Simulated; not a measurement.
**Magnetic state of CmPd3 from several starts**

Wanted: the moments of CmPd3 and the energy of each order that was tried.

Method: PBEsol with U = 2 eV on Cm f; plane-wave spin-polarised DFT, collinear, default PAW files, self-consistent single point.

In doubt: an open 5f shell, unless half filled, can sit in one of many states, so energies may not be the lowest and differences between runs may mislead.

### Step 1. The structure

The structure is cubic, space group Pm-3m (No. 221). The conventional cell has a = 4.147 Å, b = 4.147 Å, c = 4.147 Å, α = 90.00°, β = 90.00°, γ = 90.00°. Cm has 12 Pd at 2.93 Å nearest. Nearest to Pd lie 4 Cm at 2.93 Å and 8 Pd at 2.93 Å. Farther neighbours are not listed.

### Step 2. Run 1 (ferro +)

The density is converged from the given moments; the state reached depends on that start.

All moments start parallel, the simplest order.

input.yaml

```yaml
crystal:
  lattice:
    - [4.147, 0.0, 0.0]
    - [0.0, 4.147, 0.0]
    - [0.0, 0.0, 4.147]
  atoms:
    - { symbol: Cm, position: [0.0, 0.0, 0.0], spin: 7.0 }
    - { symbol: Pd, position: [0.0, 0.5, 0.5] }
    - { symbol: Pd, position: [0.5, 0.0, 0.5] }
    - { symbol: Pd, position: [0.5, 0.5, 0.0] }
magnetization:
  spin_polarized: true
kpoints:
  mp_grid: { grid: [12, 12, 12] }
hamiltonian:
  xc: pbesol
  hubbard:
    sites: [{ species: Cm, l: f, u_eff: 2.0 }]
    projectors: ortho-atomic
scf:
  occupations: { method: fermi_dirac, width: 0.05 }
checkpoint:
  write: ground.run
  compress: false
  write_wavefunctions: false
  write_every: 100000
```

The run is started by

```bash
> dft run input.yaml --threads 4 --pin off --max-ram 8192MiB --backend cpu --events-out ev --progress --plain --runs-dir out
```

Numbers of over 12 decimals in the logs are rounded to 6 here.

Log:

```text
Engine: dft, aarch64-unknown-linux-gnu
Pseudopotentials: kind: paw
Pseudopotential: Cm, paw, valence charge 18, recommended cutoff 420 eV (normal), Cm.paw
Pseudopotential: Pd, paw, valence charge 18, recommended cutoff 420 eV (normal), Pd.paw
Functional definition: PBEsol
  exchange = pbesol_x
  correlation = pbesol_c
Crystal: 4 atoms, lattice volume = 71.318 Å³
Basis set: ecut = 420 eV, 1365 PW (Γ)
Bands: 48, of which v1, the nominal top of the filled ones, is band 36 counted from 1 (35 counted from 0)
Symmetry: 48 space group operations
Space group: Pm-3m (ITA 221), of the structure as read, at distance tolerance 4.1e-5 Å
Magnetic group: BNS 221.92 (UNI 1594), of the structure as read, at distance tolerance 4.1e-5 Å
k-points: 84 of 1728
Non-local potential: Cm, projectors of the file, l = 0: 3, l = 1: 2, l = 2: 2, l = 3: 3
Non-local potential: Pd, projectors of the file, l = 0: 2, l = 1: 2, l = 2: 2, l = 3: 1
PAW form: soft (Blöchl's): semilocal exchange-correlation on the pseudo side does not see the compensation charge
PAW frozen core: Cm, regenerated for the run's functional, and the local potential with it (the file was generated under x = pbe(κ = 0.804, μ = 0.219515), c = pbe(β = 0.066725))
PAW frozen core: Pd, regenerated for the run's functional, and the local potential with it (the file was generated under x = pbe(κ = 0.804, μ = 0.219515), c = pbe(β = 0.066725))
PAW one-centre angular grid: Cm, 590 points (default); XC on 64 Gauss nodes
PAW one-centre angular grid: Pd, 590 points (default); XC on 64 Gauss nodes
Initial density: superposition of atomic densities (chi_scale 0.1, normalization cell, long waves kept (reshape's long-wave potential 0.00 eV rms))
Starting moments: Σ|m| = 7 μB on 1 of 4 sites
Initial wavefunctions: pseudopotential atomic-orbital guess
Functional: x = pbesol(κ = 0.804, μ = 0.123457), c = pbesol(β = 0.046)
SCF iter   1: F=—  HF=-36734.755669 eV  |F-HF|=—  |Δ(HF+E_count)|=         —  Δρ=1.70e-1 (↑1.69e-1 ↓1.70e-1)  dr2=1.36e2  dr2_m=1.84e-2  M=7.096 μB ∫|m|=7.206 μB  β_m=0.30  ethr=3.10e-3  ⟨swp⟩=5.9  Hψ=26241  notcnv=0
Mixer restart at iter 1: flushing history
preconditioner: auto → Kerker (q_TF=auto, 2.733 Å⁻¹)  [metal: Δε(μ)=0.004 eV  Ē_g=8.850 eV  σ=0.050 eV  W_gap=0.02  n_scr=26 (ndim 8)  ℏωp=29.8 eV  f_vac=0.000  D(μ)=3.05/eV (n_scr^D=26)]
spin=Collinear: Kerker preconditioning applied to the charge; magnetization (m = ρ↑ − ρ↓) channel mixes plain (no charge-response kernel on spin).
SCF iter   2: F=—  HF=-36718.393276 eV  |F-HF|=—  |Δ(HF+E_count)|=    1.64e1  Δρ=5.02e-2 (↑4.85e-2 ↓5.02e-2)  dr2=1.27e1  dr2_m=2.28e-3  M=7.020 μB ∫|m|=7.032 μB  β_m=0.36  ethr=3.10e-3  ⟨swp⟩=3.2  Hψ=18751  notcnv=0  defer=177
SCF iter   3: F=—  HF=-36716.601612 eV  |F-HF|=—  |Δ(HF+E_count)|=    1.79e0  Δρ=1.74e-2 (↑1.74e-2 ↓1.72e-2)  dr2=8.15e-1  dr2_m=2.62e-3  M=7.056 μB ∫|m|=7.058 μB  β_m=0.67  ethr=3.10e-3  ⟨swp⟩=2.1  Hψ=13523  notcnv=0  defer=457
SCF iter   4: F=—  HF=-36716.522749 eV  |F-HF|=—  |Δ(HF+E_count)|=   7.89e-2  Δρ=4.79e-3 (↑4.79e-3 ↓4.41e-3)  dr2=4.21e-2  dr2_m=4.18e-4  M=7.064 μB ∫|m|=7.067 μB  β_m=0.63  ethr=1.13e-3  ⟨swp⟩=2.1  Hψ=16198  notcnv=0  defer=556
SCF iter   5: F=—  HF=-36716.549782 eV  |F-HF|=—  |Δ(HF+E_count)|=   2.70e-2  Δρ=3.47e-3 (↑1.90e-3 ↓3.47e-3)  dr2=1.77e-2  dr2_m=1.37e-3  M=7.065 μB ∫|m|=7.071 μB  β_m=0.81  ethr=5.84e-5  ⟨swp⟩=2.0  Hψ=13680  notcnv=0  defer=550
SCF iter   6: F=—  HF=-36716.567455 eV  |F-HF|=—  |Δ(HF+E_count)|=   1.77e-2  Δρ=1.52e-3 (↑6.35e-4 ↓1.52e-3)  dr2=3.67e-3  dr2_m=2.01e-4  M=7.062 μB ∫|m|=7.072 μB  β_m=0.91  ethr=2.46e-5  ⟨swp⟩=2.0  Hψ=13335  notcnv=0  defer=550
SCF iter   7: F=—  HF=-36716.568126 eV  |F-HF|=—  |Δ(HF+E_count)|=   6.71e-4  Δρ=3.51e-4 (↑3.51e-4 ↓2.43e-4)  dr2=2.15e-4  dr2_m=1.13e-5  M=7.062 μB ∫|m|=7.075 μB  β_m=0.94  ethr=5.10e-6  ⟨swp⟩=2.0  Hψ=13802  notcnv=0  defer=549
SCF iter   8: F=—  HF=-36716.568197 eV  |F-HF|=—  |Δ(HF+E_count)|=   7.12e-5  Δρ=1.85e-4 (↑1.85e-4 ↓1.19e-4)  dr2=3.99e-5  dr2_m=1.26e-6  M=7.062 μB ∫|m|=7.075 μB  β_m=0.97  ethr=2.99e-7  ⟨swp⟩=2.3  Hψ=11684  notcnv=0  defer=545
SCF iter   9: F=—  HF=-36716.568194 eV  |F-HF|=—  |Δ(HF+E_count)|=   3.61e-6  Δρ=4.63e-5 (↑4.63e-5 ↓3.21e-5)  dr2=4.64e-6  dr2_m=1.64e-7  M=7.062 μB ∫|m|=7.075 μB  β_m=0.99  ethr=5.54e-8  ⟨swp⟩=1.6  Hψ=9163  notcnv=0  defer=545
SCF iter  10: F=—  HF=-36716.568192 eV  |F-HF|=—  |Δ(HF+E_count)|=   1.35e-6  Δρ=6.08e-6 (↑6.08e-6 ↓5.04e-6)  dr2=9.06e-8  dr2_m=3.01e-9  M=7.062 μB ∫|m|=7.075 μB  β_m=0.99  ethr=6.44e-9  ⟨swp⟩=2.1  Hψ=11991  notcnv=0  defer=545
SCF iter  11: F=-36716.568192 eV  HF=-36716.568192 eV  |F-HF|=1.03e-8  |Δ(HF+E_count)|=   1.22e-8  Δρ=2.75e-6 (↑1.43e-6 ↓2.75e-6)  dr2=1.49e-8  dr2_m=1.01e-9  M=7.062 μB ∫|m|=7.075 μB  ethr=1.26e-10  ⟨swp⟩=1.1  Hψ=20236  notcnv=0
SCF 1 converged in 11 iterations: F = -36716.568192 eV  dr2 = 1.49e-8
  greatest PAW one-centre occupation: 0.999 electrons in one spin orbital (limit 2), on the Pd atom at site 2 (counted from 0), in its partial waves of l = 0
SCF converged after 11 iterations
Magnetization: 7.0623 μB (39.5312 up, 32.4688 down)
Absolute magnetization: 7.0778 μB (∫|ρ↑−ρ↓|, with the PAW one-centre terms)
Spin contamination: 0.0568 ħ² per cell (⟨S²⟩ above its minimum at these occupations)
Per-site moments (μB) at R_I (Å): [(6.735022, 1.209603), (0.020403, 1.209603), (0.020403, 1.209603), (0.020403, 1.209603)]
Free energy (F): -36716.568192 eV
Harris-Foulkes:  -36716.568192 eV  (|F-HF|=1.03e-8)
Internal energy: -36716.549874 eV  (E = F + TS)
E sigma→0 (E₀):  -36716.559033 eV
Entropy (-TS):   -0.018318 eV (-4.580 meV/atom)
Fermi energy:    18.392910 eV
--- Per-component energies (eV) ---
  E_band       = -383.045232
  E_kinetic    = 1904.907543
  E_local      = -7187.060436  (includes V_loc(G=0)·N_el)
  E_nonlocal   = 1440.273085
  E_hartree    = 2882.040560
  E_xc         = -679.874994
  E_vxc        = -827.925201  (∫ρ·V_xc dr)
  E_hubbard    = 0.189254  (on-site DFT+U / exact-exchange correction)
  E_vhub       = -6.782476  (the Hubbard potential's part of the band-sum identity)
  E_paw        = -24762.001549  (= ΣΔE_a)
  E_vpaw       = -1470.539779  (= ΣTr[D̂ρ^β])
  E_aug_tail   = 0.000645  (compensation charges beyond the density's cutoff)
  E_ewald      = -10316.183194
  E_core_change = 1.159211  (= ΣΔE_core)
  E_smearing   = -0.018318  (= −TS)
  E_closure    = 0.000000  (closes the sum)
  Σ components = -36716.568192   (vs F -36716.568192, Δ=0.00e0)
Occupation matrices written to <dir>
```

It took 11 s on 4 threads of Arm Neoverse V1, shared host; peak memory 0.81 GiB.

Site moment by atom:

```csv
atom,site moment (μB)
Cm1,6.74
Pd2,0.02
Pd3,0.02
Pd4,0.02
```

The run ends ferromagnetic, with moments up to 6.74 μB.

### Step 3. Order 2, typed as antiferro q=(1/2,1/2,1/2) +−

Wavevectors q are in fractions of the reciprocal vectors of the first cell as typed.

Now an order with opposed moments, at the same cutoff and smearing.

The shells start from the occupation matrices of the lowest run so far, in the hope that the orders share one orbital state.

The cell is doubled to 8 atoms to hold this order.

input.yaml

```yaml
crystal:
  lattice:
    - [8.294, 0.0, 0.0]
    - [4.147, 4.147, 0.0]
    - [4.147, 0.0, 4.147]
  atoms:
    - { symbol: Cm, position: [0.0, 0.0, 0.0], spin: 7.0 }
    - { symbol: Cm, position: [0.5, 0.0, 0.0], spin: -7.0 }
    - { symbol: Pd, position: [0.5, 0.5, 0.5] }
    - { symbol: Pd, position: [0.0, 0.5, 0.5] }
    - { symbol: Pd, position: [0.0, 0.0, 0.5] }
    - { symbol: Pd, position: [0.5, 0.0, 0.5] }
    - { symbol: Pd, position: [0.0, 0.5, 0.0] }
    - { symbol: Pd, position: [0.5, 0.5, 0.0] }
magnetization:
  spin_polarized: true
kpoints:
  mp_grid: { grid: [6, 12, 12] }
hamiltonian:
  xc: pbesol
  hubbard:
    occupation_matrices:
      a0_more:
        matrix:
          - [0.9974, 0.0, 0.0, 0.0, 0.0, 0.0, 0.0]
          - [0.0, 0.9975, 0.0, 0.0, 0.0, 0.0001, 0.0]
          - [0.0, 0.0, 0.9975, 0.0, 0.0, 0.0, -0.0001]
          - [0.0, 0.0, 0.0, 0.9975, 0.0, 0.0, 0.0]
          - [0.0, 0.0, 0.0, 0.0, 0.998, 0.0, 0.0]
          - [0.0, 0.0001, 0.0, 0.0, 0.0, 0.9974, 0.0]
          - [0.0, 0.0, -0.0001, 0.0, 0.0, 0.0, 0.9974]
      a0_less:
        matrix:
          - [0.0189, 0.0, 0.0, 0.0, 0.0, 0.0, 0.0]
          - [0.0, 0.0266, 0.0, 0.0, 0.0, 0.0059, 0.0]
          - [0.0, 0.0, 0.0266, 0.0, 0.0, 0.0, -0.0059]
          - [0.0, 0.0, 0.0, 0.0312, 0.0, 0.0, 0.0]
          - [0.0, 0.0, 0.0, 0.0, 0.027, 0.0, 0.0]
          - [0.0, 0.0059, 0.0, 0.0, 0.0, 0.0235, 0.0]
          - [0.0, 0.0, -0.0059, 0.0, 0.0, 0.0, 0.0235]
    sites:
      - { site: 0, l: f, u_eff: 2.0, starting_ns: [{ spin: up, occupation_matrix: a0_more }, { spin: down, occupation_matrix: a0_less }] }
      - { site: 1, l: f, u_eff: 2.0, starting_ns: [{ spin: up, occupation_matrix: a0_less }, { spin: down, occupation_matrix: a0_more }] }
    projectors: ortho-atomic
scf:
  occupations: { method: fermi_dirac, width: 0.05 }
  lower_state_search: "off"
checkpoint:
  write: ground.run
  compress: false
  write_wavefunctions: false
  write_every: 100000
```

Log:

```text
Warning: crystal.symmetry: narrowed to the stabiliser of the occupation matrices — unitary ops 48 → 16, anti-unitary 48 → 16; lowered by the specified shells (site 0, l: f), (site 1, l: f); largest admitted image defect 1.3e-15, smallest excluded 5.9e-5 — at a rounding scale rather than a splitting's, so precision (not physics) most likely lowered the group: (i) a fixed point transcribed at too few decimals — re-emit the block at full precision (to 7 decimals or more, rounded to nearest) from a symmetrised source (a converged report's `n_mat` / `n_mat_spinor`) (of a frozen-density pass: in the run whose state it reads); [rest of the remark cut]
[...]
Crystal: 8 atoms, lattice volume = 142.637 Å³
Basis set: ecut = 420 eV, 2741 PW (Γ)
Bands: 95, of which v1, the nominal top of the filled ones, is band 72 counted from 1 (71 counted from 0)
Symmetry: 16 space group operations
k-points: 100 of 864
[...]
Starting moments: Σ|m| = 14 μB on 2 of 8 sites
[...]
SCF iter   1: F=—  HF=-73507.376601 eV  |F-HF|=—  |Δ(HF+E_count)|=         —  Δρ=4.48e-1 (↑4.48e-1 ↓4.48e-1)  dr2=1.43e3  dr2_m=8.16e1  M=0.000 μB ∫|m|=1.627 μB  β_m=0.30  ethr=3.10e-3  ⟨swp⟩=4.9  Hψ=28526  notcnv=0  defer=215
[...]
SCF iter   5: F=—  HF=-73431.160770 eV  |F-HF|=—  |Δ(HF+E_count)|=   8.55e-1  Δρ=8.52e-3 (↑8.52e-3 ↓8.52e-3)  dr2=1.74e-1  dr2_m=5.13e-2  M=0.000 μB ∫|m|=14.189 μB  β_m=0.30  ethr=9.40e-4  ⟨swp⟩=3.9  Hψ=19942  notcnv=0  defer=1281
[...]
spin-set hold released at iteration 5 (site moments contracting): the magnetisation degrees of freedom join the quasi-Newton model from the next iteration; the mixer history was flushed
SCF iter   6: F=—  HF=-73432.137298 eV  |F-HF|=—  |Δ(HF+E_count)|=   9.77e-1  Δρ=4.79e-3 (↑4.79e-3 ↓4.79e-3)  dr2=3.77e-2  dr2_m=1.68e-2  M=0.000 μB ∫|m|=14.192 μB  β_m=0.60  ethr=1.21e-4  ⟨swp⟩=3.7  Hψ=19486  notcnv=0  defer=1312
[...]
SCF iter  13: F=-73433.159454 eV  HF=-73433.159454 eV  |F-HF|=1.12e-8  |Δ(HF+E_count)|=   3.62e-9  Δρ=1.71e-6 (↑1.71e-6 ↓1.71e-6)  dr2=2.30e-8  dr2_m=1.39e-10  M=0.000 μB ∫|m|=14.168 μB  ethr=6.94e-11  ⟨swp⟩=3.0  Hψ=16809  notcnv=0
SCF 1 converged in 13 iterations: F = -73433.159454 eV  dr2 = 2.30e-8
[...]
SCF converged after 13 iterations
Magnetization: 0.0000 μB (72.0000 up, 72.0000 down)
Absolute magnetization: 14.1832 μB (∫|ρ↑−ρ↓|, with the PAW one-centre terms)
[...]
Per-site moments (μB) at R_I (Å): [(6.744419, 1.209603), (-6.744419, 1.209603), (7.60148748542802e-18, 1.209603), (-7.60148748542802e-18, 1.209603), (1.165062061510827e-16, 1.209603), (-1.165062061510827e-16, 1.209603), (-2.355493961092772e-15, 1.209603), (2.355493961092772e-15, 1.209603)]
Free energy (F): -73433.159454 eV
[...]
Internal energy: -73433.129102 eV  (E = F + TS)
E sigma→0 (E₀):  -73433.144278 eV
Entropy (-TS):   -0.030351 eV (-3.794 meV/atom)
Fermi energy:    18.388569 eV
[...]
--- Specified on-site occupations, and those of the state reported ---
  electrons in the specified blocks: 14.3200 specified, 14.3220 found
  site 0 (l=f) ↑: largest change of an orbital's occupation 0.0008; electrons 6.9827 specified, 6.9829 found; spectral distance 0.0009
  site 1 (l=f) ↓: largest change of an orbital's occupation 0.0008; electrons 6.9827 specified, 6.9829 found; spectral distance 0.0009
[...]
Occupation matrices written to <dir>
```

The job ended after 30 s (4 threads; peak memory 2.1 GiB).

Site moment by atom:

```csv
atom,site moment (μB)
Cm1,6.74
Cm2,-6.74
Pd3,0.00
Pd4,0.00
Pd5,0.00
Pd6,0.00
Pd7,0.00
Pd8,0.00
```

The run ends antiferromagnetic, with moments up to 6.74 μB, 2.88 meV an atom below the first run in free energy.

### Step 4. Run 3 (antiferro q=(0,0,1/2) +−)

The density is converged from the given moments; the state reached depends on that start.

The shells start from the occupation matrices of the lowest run so far, in the hope that the orders share one orbital state.

The cell is doubled to 8 atoms to hold this order.

This run holds the same structure in another cell (a 8.294 → 4.147 Å, b 5.865 → 4.147 Å, c 5.865 → 8.294 Å, α 60.0 → 90.0°, β 45.0 → 90.0°, γ 45.0 → 90.0°).

input.yaml

```yaml
crystal:
  lattice:
    - [4.147, 0.0, 0.0]
    - [0.0, 4.147, 0.0]
    - [0.0, 0.0, 8.294]
  atoms:
    - { symbol: Cm, position: [0.0, 0.0, 0.0], spin: 7.0 }
    - { symbol: Cm, position: [0.0, 0.0, 0.5], spin: -7.0 }
    - { symbol: Pd, position: [0.0, 0.5, 0.25] }
    - { symbol: Pd, position: [0.0, 0.5, 0.75] }
    - { symbol: Pd, position: [0.5, 0.0, 0.25] }
    - { symbol: Pd, position: [0.5, 0.0, 0.75] }
    - { symbol: Pd, position: [0.5, 0.5, 0.0] }
    - { symbol: Pd, position: [0.5, 0.5, 0.5] }
magnetization:
  spin_polarized: true
kpoints:
  mp_grid: { grid: [12, 12, 6] }
hamiltonian:
  xc: pbesol
  hubbard:
    occupation_matrices:
      a0_more:
        matrix:
          - [0.9972, 0.0, 0.0, 0.0, 0.0, 0.0, 0.0]
          - [0.0, 0.9974, 0.0, 0.0, 0.0, 0.0002, 0.0]
          - [0.0, 0.0, 0.9974, 0.0, 0.0, 0.0, -0.0002]
          - [0.0, 0.0, 0.0, 0.9975, 0.0, 0.0, 0.0]
          - [0.0, 0.0, 0.0, 0.0, 0.998, 0.0, 0.0]
          - [0.0, 0.0002, 0.0, 0.0, 0.0, 0.9973, 0.0]
          - [0.0, 0.0, -0.0002, 0.0, 0.0, 0.0, 0.9973]
      a0_less:
        matrix:
          - [0.0194, 0.0, 0.0, 0.0, 0.0, 0.0, 0.0]
          - [0.0, 0.0267, 0.0, 0.0, 0.0, 0.0057, 0.0]
          - [0.0, 0.0, 0.0267, 0.0, 0.0, 0.0, -0.0057]
          - [0.0, 0.0, 0.0, 0.0311, 0.0, 0.0, 0.0]
          - [0.0, 0.0, 0.0, 0.0, 0.0266, 0.0, 0.0]
          - [0.0, 0.0057, 0.0, 0.0, 0.0, 0.0238, 0.0]
          - [0.0, 0.0, -0.0057, 0.0, 0.0, 0.0, 0.0238]
    sites:
      - { site: 0, l: f, u_eff: 2.0, starting_ns: [{ spin: up, occupation_matrix: a0_more }, { spin: down, occupation_matrix: a0_less }] }
      - { site: 1, l: f, u_eff: 2.0, starting_ns: [{ spin: up, occupation_matrix: a0_less }, { spin: down, occupation_matrix: a0_more }] }
    projectors: ortho-atomic
scf:
  occupations: { method: fermi_dirac, width: 0.05 }
  lower_state_search: "off"
checkpoint:
  write: ground.run
  compress: false
  write_wavefunctions: false
  write_every: 100000
```

Log:

```text
[...]
Crystal: 8 atoms, lattice volume = 142.637 Å³
Basis set: ecut = 420 eV, 2771 PW (Γ)
Bands: 95, of which v1, the nominal top of the filled ones, is band 72 counted from 1 (71 counted from 0)
Symmetry: 16 space group operations
[...]
k-points: 112 of 864
[...]
Starting moments: Σ|m| = 14 μB on 2 of 8 sites
[...]
Free energy (F): -73433.142640 eV
[...]
Internal energy: -73433.108315 eV  (E = F + TS)
E sigma→0 (E₀):  -73433.125478 eV
Entropy (-TS):   -0.034325 eV (-4.291 meV/atom)
Fermi energy:    18.389629 eV
[...]
--- Specified on-site occupations, and those of the state reported ---
  electrons in the specified blocks: 14.3204 specified, 14.3231 found
[...]
Occupation matrices written to <dir>
[key lines of the parts left out:]
SCF converged after 14 iterations
Magnetization: 0.0000 μB (72.0000 up, 72.0000 down)
```

Run time: 38 s. Hardware: 4 threads; peak memory 2.2 GiB; 2.5 min of CPU time.

Site moment by atom:

```csv
atom,site moment (μB)
Cm1,6.73
Cm2,-6.73
Pd3,0.00
Pd4,0.00
Pd5,0.00
Pd6,0.00
Pd7,0.02
Pd8,-0.02
```

The run ends antiferromagnetic, with moments up to 6.73 μB, 0.782 meV an atom below the first run in free energy.

(Part 1 of 2 ends here.)

[Logs and program files are shortened in this print: banners, set-up blocks, solver, clock and traceback lines can be left out without a mark of their own.]

[Logs are printed without paths, hosts, clocks, repeated set-up lines and the standing remarks that a program may print on its own settings, such as how far it seeks lower states.]

[Hosts, paths, dates, database ids (printed as entryN), source tags and the programs' standing remarks are cut or masked in the printed files.]

[Where a cell is said to come from a database of computed structures, the database is the Materials Project.]
